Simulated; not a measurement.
# P (Cmce, 4 atoms in the cell): energy less the reference against volume, fitted and tested on a withheld row

System: P (Cmce, 4 atoms in the cell), 4 P in the cell. From the study “P (Cmce, 4 atoms in the cell): zone-centre modes under pressure”.

Method: DFT PBE+D3(BJ), scalar-relativistic, plane waves, PAW; PAW set soft_1. Settings shared by all rows: cutoff 420 eV. Only the zone centre was solved, so an instability at another wavevector cannot show here.

Each row is one cell with its response, relaxed at fixed volume as far as symmetry leaves anything free; energies are extrapolated to zero smearing, and E0 is that at rest; shape and atoms are relaxed in each cell where symmetry leaves them free; all runs use 16×16×12 k points and Methfessel-Paxton smearing of 0.2 eV.

Results; the value marked ? is withheld:

```csv
volume (Å³/atom),energy less the reference (meV/atom)
15.88,16.49
16.233,10.23
16.586,5.68
16.938,2.52
17.291,0.62
17.468,?
17.644,0.00
17.997,0.60
18.35,2.24
18.703,4.81
```

Choose a law, fit it, and give the withheld energy less the reference (volume = 17.468 Å³/atom).

**Law.** Energy against volume follows the Birch–Murnaghan form, which is a polynomial in the Eulerian strain: third order, a cubic in t = (V/17.468)^(−2/3) − 1. In symbols, E = c0 + c1 t + c2 t² + c3 t³, with energy less the reference in meV/atom.

**Fit.** Least squares on 9 rows gives c0 = 0.1876, c1 = 44.0175, c2 = 3240.46 and c3 = -1941.43.

```csv
volume (Å³/atom),t,computed,fit,computed − fit
15.88,0.065602,16.49,16.473,0.017
16.233,0.050097,10.23,10.281,-0.051
16.586,0.035145,5.68,5.653,0.027
16.938,0.020753,2.52,2.479,0.041
17.291,0.0068128,0.62,0.637,-0.017
17.644,-0.0066611,0.00,0.039,-0.039
17.997,-0.019693,0.60,0.592,0.008
18.35,-0.032306,2.24,2.213,0.027
18.703,-0.044521,4.81,4.822,-0.012
```

The slope vanishes at t = -0.006751, so the minimum lies at V = 17.468 × (1 + t)^(−3/2) = 17.65 Å³/atom. There B = V d²E/dV² = (4/9)(1 + t)² (d²E/dt²) / V = 26.1 GPa.

**Prediction.** At volume = 17.468 Å³/atom, t = 0, so the law predicts 0.188 meV/atom. The computed value is 0.15 meV/atom, 0.038 below the prediction. The row lies between fitted rows, so this is an interpolation. The miss is 1.3 times the rms residual of the fit, 0.030.

Wall times in the study that this comes from, which may hold more runs than are used here (PBE+D3(BJ), P, 4 atoms, cutoff 420 eV), all on 4 threads of Intel Xeon 6975P-C (Granite Rapids), shared host:

| run | k-mesh | runs | wall time |
| --- | --- | --- | --- |
| cell relaxation | 12×12×8 | 1 | 16 s |
| cell relaxation | 14×14×10 | 1 | 11 s |
| cell relaxation | 16×16×12 | 10 | 22 to 38 s each |
| DFPT phonons | 16×16×12 | 10 | 35 to 48 s each |

[Logs are printed without paths, hosts, clocks, repeated set-up lines and the standing remarks that a program may print on its own settings, such as how far it seeks lower states.]

[Hosts, paths, dates, database ids (printed as entryN), source tags and the programs' standing remarks are cut or masked in the printed files.]
